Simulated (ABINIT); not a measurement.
# MoS2 (P6_3/mmc): G0W0 with and without spin-orbit coupling

Is the spin-orbit change of the gap of MoS2 (P6_3/mmc) the same in DFT and in GW?

Calculated with ABINIT 10.8.3; PBE and many-body steps on it, plane waves.

The database entry behind the starting cell differs from later determinations by our own check (about 0.3 % long), so it need not match the best structure at ambient conditions.

## (1) The structure

It takes space group P6_3/mmc (No. 194, hexagonal). The conventional cell has a = 3.169 Å, b = 3.169 Å, c = 12.324 Å, α = 90.00°, β = 90.00°, γ = 120.00°. Nearest to Mo lie 6 S at 2.41 Å. Nearest to S lie 3 Mo at 2.41 Å. Farther neighbours and most contacts between anions are not listed.

The cell and positions come from the Crystallography Open Database and are kept as given unless a step says otherwise.

## (2) Empty states on the mesh, 3×3×1 mesh, 134 bands

This step: ABINIT 10.8.3; DFT, PBE, plane waves, norm-conserving pseudopotentials.

The sums over transitions need many empty states on a uniform mesh; this step solves for them.

run.abi reads:

```
acell 3*1.0 Angstrom
rprim 
  3.169000000004 -0.000000000001 0.000000000000
  -1.584500000001 2.744434504597 0.000000000000
  0.000000000000 0.000000000000 12.324000000000
ntypat 2
znucl 42 16
natom 6
typat 1 1 2 2 2 2
xred 
  0.333333333333 0.666666666667 0.250000000000
  0.666666666667 0.333333333333 0.750000000000
  0.333333333333 0.666666666667 0.623000000000
  0.666666666667 0.333333333333 0.123000000000
  0.333333333333 0.666666666667 0.877000000000
  0.666666666667 0.333333333333 0.377000000000
pp_dirpath "pseudos"
pseudos "Mo.upf, S.upf"
ecut 36
ngkpt 3 3 1
nshiftk 1
shiftk 0 0 0
kptopt 1
chksymbreak 0
iscf -2
irdden 1
istwfk *1
nband 134
nbdbuf 12
tolwfr 1e-09
nstep 60
prtvol 0
indata_prefix "in"
outdata_prefix "out"
tmpdata_prefix "tmp"
```

Launch:

```bash
OMP_NUM_THREADS=1 mpirun -n 8 abinit run.abi > log
```

Numbers of over 12 decimals in the logs are rounded to 6 here.

The program printed:

```text
.Version 10.8.3 of ABINIT. v10.8.2 released Aug 2026.

 Symmetries : space group P6_3/m m c (#194); Bravais hP (primitive hexag.)
[... echo of the input left out ...]
== DATASET  1 ==================================================================
-   mpi_nproc: 8, omp_nthreads: 1 (-1 if OMP is not activated)
-    --> not optimal distribution: autoparal keyword recommended in input file <--

--- !DatasetInfo
iteration_state: {dtset: 1, }
dimensions: {natom: 6, nkpt: 3, mband: 134, nsppol: 1, nspinor: 1, nspden: 1, mpw: 7476, }
cutoff_energies: {ecut:  36.0, pawecutdg:  -1.0, }
[...]
1.84362    1.84362    1.84641    1.84641    1.87418    1.93250    1.93250    1.93593
   1.93593    1.93861    1.95332    1.97548    1.98609    1.98609    1.98696    1.98696
   2.00812    2.00812    2.02719    2.03806    2.08020    2.08378
 prteigrs : prtvol=0 or 1, do not print more k-points.

== END DATASET(S) ==============================================================
================================================================================

 -outvars: echo values of variables after computation  --------
            nband         134
             nkpt           3
          spgroup         194
 [... the other variables as echoed above ...]

 Calculation completed.
```

Elapsed: 30 s, on 8 MPI ranks of AMD EPYC 9R45, shared host; peak memory 0.71 GiB; 4 min of CPU time.

This step gave:

| Item | Value |
| --- | --- |
| gap | 1.052 eV |
| k of the valence top | 0, 0, 0 |
| k of the conduction bottom | 0.3333, 0.3333, 0 |
| least direct gap | 1.654 eV |
| k points computed | 3 |
| lowest point of the top converged band, above the valence top | 42.26 eV |

On this mesh the gap is 1.052 eV.

The density comes from a self-consistent run that is not shown.

## (3) Screening, 3×3×1 mesh, 122 bands, screening to 119.7 eV

The RPA dielectric matrix is built and inverted for each q.

This step: RPA screening on PBE, plane waves, norm-conserving pseudopotentials.

run.abi, as its differences from that of step 2:

```diff
@@ -24,10 +24,11 @@
 chksymbreak 0
-iscf -2
-irdden 1
 istwfk *1
-nband 134
-nbdbuf 12
-tolwfr 1e-09
-nstep 60
-prtvol 0
+occopt 1
+irdwfk 1
+optdriver 3
+nband 122
+ecuteps 4.4
+inclvkb 0
+awtr 1
+symchi 1
 indata_prefix "in"
```

The program printed:

```text
.Version 10.8.3 of ABINIT. v10.8.2 released Aug 2026.

 Symmetries : space group P6_3/m m c (#194); Bravais hP (primitive hexag.)
[... echo of the input left out ...]
== DATASET  1 ==================================================================
-   mpi_nproc: 8, omp_nthreads: 1 (-1 if OMP is not activated)

--- !DatasetInfo
iteration_state: {dtset: 1, }
dimensions: {natom: 6, nkpt: 3, mband: 122, nsppol: 1, nspinor: 1, nspden: 1, mpw: 7476, }
cutoff_energies: {ecut:  36.0, pawecutdg:  -1.0, }
electrons: {nelect:   5.20000000E+01, charge:   0.00000000E+00, occopt:   1.00000000E+00, tsmear:   1.00000000E-02, }

 SCREENING: Calculation of the susceptibility and dielectric matrices

 Based on a program developped by R.W. Godby, V. Olevano, G. Onida, and L. Reining.
 Incorporated in ABINIT by V. Olevano, G.-M. Rignanese, and M. Torrent.
.Using double precision arithmetic ; gwpc =  8

[... cell and pseudopotentials left out ...]
--------------------------------------------------------------------------------

 ==== K-mesh for the wavefunctions ====
 Number of points in the irreducible wedge :     3
[... list of points left out ...]
 Together with 24 symmetry operations and time-reversal symmetry
 yields     9 points in the full Brillouin Zone.

 ==== Q-mesh for the screening function ====
 Number of points in the irreducible wedge :     3
[... list of points left out ...]
 Together with 24 symmetry operations and time-reversal symmetry
 yields     9 points in the full Brillouin Zone.

 setmesh: FFT mesh size selected  =    20x   20x   90
          total number of points  =        36000

 vcoul_init : cutoff-mode = AUXILIARY_FUNCTION
 q-points for optical limit:   1
     1)      0.000010    0.000020    0.000030

- screening: taking advantage of time-reversal symmetry
- Maximum band index for partially occupied states nbvw = 26
- Remaining bands to be divided among processors   nbcw = 96
- Number of bands treated by each node ~12

 Number of electrons calculated from density =   52.0000; Expected =   52.0000
 average of density, n =  0.071892
 r_s =    1.4919
 omega_plasma =   25.8640 [eV]

 calculating chi0 at frequencies [eV] :
  1    0.000000E+00    0.000000E+00
  2    0.000000E+00    2.586399E+01

--------------------------------------------------------------------------------
  q-point number  1        q = ( 0.000000, 0.000000, 0.000000) [r.l.u.]
--------------------------------------------------------------------------------
[... chi0 elements left out ...]
 For q-point:  0.000010 0.000020 0.000030
  dielectric constant =  19.1156
  dielectric constant without local fields =  21.7063

  Average fulfillment of the sum rule on Im[epsilon] for q-point    1 :     72.29  [%]
[... wings left out ...]
  q-point number  2        q = ( 0.333333, 0.000000, 0.000000) [r.l.u.]
--------------------------------------------------------------------------------
[... chi0 elements left out ...]
  Average fulfillment of the sum rule on Im[epsilon] for q-point    2 :     68.24  [%]

 [... 1 further q-points ...]
```

Run time: 4.8 s. Hardware: 8 MPI ranks; peak memory 1.1 GiB.

This step gave:

| Quantity | Value |
| --- | --- |
| ε∞ with local fields, on this mesh, along the program's q direction | 19.12 |
| the same without local fields | 21.71 |
| plasma frequency | 25.86 eV |
| plane waves in the screening matrix | 315 |

Local fields lower ε∞ by 12 %. On a Γ-centred mesh this coarse the value itself is usually too large, while a short band sum pulls it down.

## (4) Scalar-relativistic

The self-energy is evaluated for the states that the input lists, and the levels follow from it, in one-shot runs by the linearised quasiparticle equation.

This step: G0W0 on PBE, plane waves, norm-conserving pseudopotentials.

run.abi, as its differences from that of step 3:

```diff
@@ -27,8 +27,17 @@
 irdwfk 1
-optdriver 3
+optdriver 4
 nband 122
+gwcalctyp 0
+ecutsigx 36
+symsigma 1
+nkptgw 2
+kptgw 
+  0.0000000000 0.0000000000 0.0000000000
+  0.3333333333 0.3333333333 0.0000000000
+bdgw 
+  25 28
+  25 28
 ecuteps 4.4
-inclvkb 0
-awtr 1
-symchi 1
+irdscr 1
+ppmodel 1
 indata_prefix "in"
```

The program printed:

```text
.Version 10.8.3 of ABINIT. v10.8.2 released Aug 2026.

 Symmetries : space group P6_3/m m c (#194); Bravais hP (primitive hexag.)
[... echo of the input left out ...]
== DATASET  1 ==================================================================
-   mpi_nproc: 8, omp_nthreads: 1 (-1 if OMP is not activated)

--- !DatasetInfo
iteration_state: {dtset: 1, }
dimensions: {natom: 6, nkpt: 3, mband: 122, nsppol: 1, nspinor: 1, nspden: 1, mpw: 7476, }
cutoff_energies: {ecut:  36.0, pawecutdg:  -1.0, }
electrons: {nelect:   5.20000000E+01, charge:   0.00000000E+00, occopt:   1.00000000E+00, tsmear:   1.00000000E-02, }

 SIGMA: Calculation of the GW corrections

 Based on a program developped by R.W. Godby, V. Olevano, G. Onida, and L. Reining.
 Incorporated in ABINIT by V. Olevano, G.-M. Rignanese, and M. Torrent.
.Using double precision arithmetic ; gwpc =  8

[... cell and pseudopotentials left out ...]
--------------------------------------------------------------------------------

 ==== K-mesh for the wavefunctions ====
 Number of points in the irreducible wedge :     3
[... list of points left out ...]
 Together with 24 symmetry operations and time-reversal symmetry
 yields     9 points in the full Brillouin Zone.

 ==== Q-mesh for screening function ====
 Number of points in the irreducible wedge :     3
[... list of points left out ...]
 Together with 24 symmetry operations and time-reversal symmetry
 yields     9 points in the full Brillouin Zone.

 vcoul_init : cutoff-mode = AUXILIARY_FUNCTION
 q-points for optical limit:   1
     1)      0.000010    0.000020    0.000030
 setmesh: FFT mesh size selected  =    32x   32x  128
          total number of points  =       131072

 Number of electrons calculated from density =   52.0000; Expected =   52.0000
 average of density, n =  0.071892
 r_s =    1.4919
 omega_plasma =   25.8640 [eV]

 === KS Band Gaps ===
  >>>> For spin  1
   Minimum direct gap =   1.6539 [eV], located at k-point      :   0.3333  0.3333  0.0000
   Fundamental gap    =   1.0518 [eV], Top of valence bands at :   0.0000  0.0000  0.0000
                                       Bottom of conduction at :   0.3333  0.3333  0.0000
 SIGMA fundamental parameters:
 PLASMON POLE MODEL  1
 number of plane-waves for SigmaX                 7437
 number of plane-waves for SigmaC and W            315
 number of plane-waves for wavefunctions          7437
 number of bands                                   122
 number of independent spin polarizations            1
 number of spinorial components                      1
 number of k-points in IBZ                           3
 number of q-points in IBZ                           3
 number of symmetry operations                      24
 number of k-points in BZ                            9
 number of q-points in BZ                            9
 number of frequencies for dSigma/dE                 9
 frequency step for dSigma/dE [eV]                0.25
 number of omega for Sigma on real axis              0
 max omega for Sigma on real axis  [eV]           0.00
 zcut for avoiding poles [eV]                     0.10

 EPSILON^-1 parameters (SCR file):
 dimension of the eps^-1 matrix on file            315
 dimension of the eps^-1 matrix used               315
 number of plane-waves for wavefunctions          7437
 number of bands                                   122
 number of q-points in IBZ                           3
 number of frequencies                               2
 number of real frequencies                          1
 number of imag frequencies                          1

 matrix elements of self-energy operator (all in [eV])

 Perturbative Calculation

--- !SelfEnergy_ee
iteration_state: {dtset: 1, }
kpoint     : [   0.000,    0.000,    0.000, ]
spin       : 1
KS_gap     :    2.100
QP_gap     :    2.544
Delta_QP_KS:    0.445
data: !SigmaeeData |
     Band     E0 <VxcDFT>   SigX SigC(E0)      Z dSigC/dE  Sig(E)    E-E0       E
       25   7.290 -15.395 -16.765   1.681   0.780  -0.282 -15.152   0.243   7.533
       26   8.434 -16.370 -17.413   1.477   0.777  -0.287 -16.033   0.336   8.771
       27  10.534 -15.683 -10.950  -3.732   0.781  -0.281 -14.902   0.781  11.315
       28  10.534 -15.683 -10.950  -3.732   0.781  -0.281 -14.902   0.781  11.315

--- !SelfEnergy_ee
iteration_state: {dtset: 1, }
kpoint     : [   0.333,    0.333,    0.000, ]
spin       : 1
KS_gap     :    1.654
QP_gap     :    2.300
Delta_QP_KS:    0.646
data: !SigmaeeData |
     Band     E0 <VxcDFT>   SigX SigC(E0)      Z dSigC/dE  Sig(E)    E-E0       E
       25   7.670 -16.196 -17.477   1.692   0.779  -0.284 -15.876   0.320   7.991
       26   7.832 -16.549 -17.783   1.691   0.778  -0.286 -16.194   0.355   8.187
       27   9.486 -17.601 -12.714  -3.596   0.775  -0.290 -16.600   1.001  10.487
       28   9.486 -17.601 -12.714  -3.596   0.775  -0.290 -16.600   1.001  10.487

== END DATASET(S) ==============================================================
================================================================================

 -outvars: echo values of variables after computation  --------
           etotal      0.0000000000E+00
            nband         122
             nkpt           3
          spgroup         194
 [... the other variables as echoed above ...]

 Calculation completed.
```

It took 5 s on 8 MPI ranks; peak memory 1.1 GiB; 38 s of CPU time.

This step gave:

```yaml
g0w0_gap_on_the_points_computed: 1.716 eV
starting_gap_on_the_mesh: 1.052 eV
k_of_the_valence_top: 0, 0, 0
k_of_the_conduction_bottom: 0.3333, 0.3333, 0
z_at_the_valence_top: 0.777
z_at_the_conduction_bottom: 0.775
least_direct_g0w0_gap_on_the_computed_points: 2.300 eV
```

The gap on the mesh goes from 1.05 eV to 1.72 eV, a correction of +0.66 eV.

## (5) Empty states on the mesh, 3×3×1 mesh, 268 bands

This step: DFT, PBE with spin-orbit coupling, plane waves, norm-conserving pseudopotentials.

run.abi, as its differences from that of step 4:

```diff
@@ -19,2 +19,3 @@
 ecut 36
+nspinor 2
 ngkpt 3 3 1
@@ -24,20 +25,10 @@
 chksymbreak 0
+iscf -2
+irdden 1
 istwfk *1
-occopt 1
-irdwfk 1
-optdriver 4
-nband 122
-gwcalctyp 0
-ecutsigx 36
-symsigma 1
-nkptgw 2
-kptgw 
-  0.0000000000 0.0000000000 0.0000000000
-  0.3333333333 0.3333333333 0.0000000000
-bdgw 
-  25 28
-  25 28
-ecuteps 4.4
-irdscr 1
-ppmodel 1
+nband 268
+nbdbuf 24
+tolwfr 1e-09
+nstep 60
+prtvol 0
 indata_prefix "in"
```

The program printed:

```text
.Version 10.8.3 of ABINIT. v10.8.2 released Aug 2026.

 Symmetries : space group P6_3/m m c (#194); Bravais hP (primitive hexag.)
[... echo of the input left out ...]
== DATASET  1 ==================================================================
-   mpi_nproc: 8, omp_nthreads: 1 (-1 if OMP is not activated)
-    --> not optimal distribution: autoparal keyword recommended in input file <--

--- !DatasetInfo
iteration_state: {dtset: 1, }
dimensions: {natom: 6, nkpt: 3, mband: 268, nsppol: 1, nspinor: 2, nspden: 1, mpw: 7476, }
cutoff_energies: {ecut:  36.0, pawecutdg:  -1.0, }
[...]
1.98296    1.98296    1.98635    1.98635    1.98765    1.98765    1.98946    1.98946
   2.00736    2.00736    2.00898    2.00898    2.02718    2.02718    2.03805    2.03806
   2.07766    2.07864    2.08329    2.08425
 prteigrs : prtvol=0 or 1, do not print more k-points.

== END DATASET(S) ==============================================================
================================================================================

 -outvars: echo values of variables after computation  --------
            nband         268
             nkpt           3
          spgroup         194
 [... the other variables as echoed above ...]

 Calculation completed.
```

Wall time 3.4 min (8 MPI ranks); peak memory 0.84 GiB.

Numbers from this step:

```yaml
gap: 1.045 eV
k_of_the_valence_top: 0, 0, 0
k_of_the_conduction_bottom: 0.3333, 0.3333, 0
least_direct_gap: 1.622 eV
k_points_computed: 3
lowest_point_of_the_top_converged_band_above_the_valence_top: 42.26 eV
```

On this mesh the gap is 1.045 eV.

The density comes from a self-consistent run that is not shown, made with spin-orbit coupling and fully relativistic files.

## (6) Screening, 3×3×1 mesh, 244 bands, screening to 119.7 eV

This step: RPA screening on PBE with spin-orbit coupling, plane waves, norm-conserving pseudopotentials.

run.abi, as its differences from that of step 5:

```diff
@@ -25,10 +25,11 @@
 chksymbreak 0
-iscf -2
-irdden 1
 istwfk *1
-nband 268
-nbdbuf 24
-tolwfr 1e-09
-nstep 60
-prtvol 0
+occopt 1
+irdwfk 1
+optdriver 3
+nband 244
+ecuteps 4.4
+inclvkb 0
+awtr 1
+symchi 1
 indata_prefix "in"
```

The program printed:

```text
.Version 10.8.3 of ABINIT. v10.8.2 released Aug 2026.

 Symmetries : space group P6_3/m m c (#194); Bravais hP (primitive hexag.)
[... echo of the input left out ...]
== DATASET  1 ==================================================================
-   mpi_nproc: 8, omp_nthreads: 1 (-1 if OMP is not activated)

--- !DatasetInfo
iteration_state: {dtset: 1, }
dimensions: {natom: 6, nkpt: 3, mband: 244, nsppol: 1, nspinor: 2, nspden: 1, mpw: 7476, }
cutoff_energies: {ecut:  36.0, pawecutdg:  -1.0, }
electrons: {nelect:   5.20000000E+01, charge:   0.00000000E+00, occopt:   1.00000000E+00, tsmear:   1.00000000E-02, }

 SCREENING: Calculation of the susceptibility and dielectric matrices

 Based on a program developped by R.W. Godby, V. Olevano, G. Onida, and L. Reining.
 Incorporated in ABINIT by V. Olevano, G.-M. Rignanese, and M. Torrent.
.Using double precision arithmetic ; gwpc =  8

[... cell and pseudopotentials left out ...]
--------------------------------------------------------------------------------

 ==== K-mesh for the wavefunctions ====
 Number of points in the irreducible wedge :     3
[... list of points left out ...]
 Together with 24 symmetry operations and time-reversal symmetry
 yields     9 points in the full Brillouin Zone.

 ==== Q-mesh for the screening function ====
 Number of points in the irreducible wedge :     3
[... list of points left out ...]
 Together with 24 symmetry operations and time-reversal symmetry
 yields     9 points in the full Brillouin Zone.

 setmesh: FFT mesh size selected  =    20x   20x   90
          total number of points  =        36000

 vcoul_init : cutoff-mode = AUXILIARY_FUNCTION
 q-points for optical limit:   1
     1)      0.000010    0.000020    0.000030

- screening: taking advantage of time-reversal symmetry
- Maximum band index for partially occupied states nbvw = 52
- Remaining bands to be divided among processors   nbcw = 192
- Number of bands treated by each node ~24

 Number of electrons calculated from density =   52.0000; Expected =   52.0000
 average of density, n =  0.071892
 r_s =    1.4919
 omega_plasma =   25.8640 [eV]

 calculating chi0 at frequencies [eV] :
  1    0.000000E+00    0.000000E+00
  2    0.000000E+00    2.586399E+01

--------------------------------------------------------------------------------
  q-point number  1        q = ( 0.000000, 0.000000, 0.000000) [r.l.u.]
--------------------------------------------------------------------------------
[... chi0 elements left out ...]
 For q-point:  0.000010 0.000020 0.000030
  dielectric constant =  19.2520
  dielectric constant without local fields =  21.8557

  Average fulfillment of the sum rule on Im[epsilon] for q-point    1 :     72.30  [%]
[... wings left out ...]
  q-point number  2        q = ( 0.333333, 0.000000, 0.000000) [r.l.u.]
--------------------------------------------------------------------------------
[... chi0 elements left out ...]
  Average fulfillment of the sum rule on Im[epsilon] for q-point    2 :     68.25  [%]

 [... 1 further q-points ...]
```

It took 19 s on 8 MPI ranks; peak memory 3.1 GiB; 2.5 min of CPU time.

This step gave:

```
ε∞ with local fields, on this mesh, along the program's q direction : 19.25
the same without local fields                                       : 21.86
plasma frequency                                                    : 25.86 eV
plane waves in the screening matrix                                 : 315
```

(Part 1 of 2 ends here.)

[Paths, hosts, dates, memory and timing lines, banners, echoed tables and standing remarks are left out of the program output.]

[Logs are printed without paths, hosts, clocks, repeated set-up lines and the standing remarks that a program may print on its own settings, such as how far it seeks lower states.]

[Runs of the session that timed out or met a known fault of the program may be left out.]

[Hosts, paths, dates, database ids (printed as entryN), source tags and the programs' standing remarks are cut or masked in the printed files.]

[G0W0 gaps are taken among the corrected bands and points alone; a level outside them can change the order at an edge.]

[Where the unnamed code stands beside ABINIT at settings called matched, ABINIT's density can come from a denser mesh and the files from another edition; pairs whose starting gaps differed by over 0.03 eV were left out, so agreement reads better than it is.]
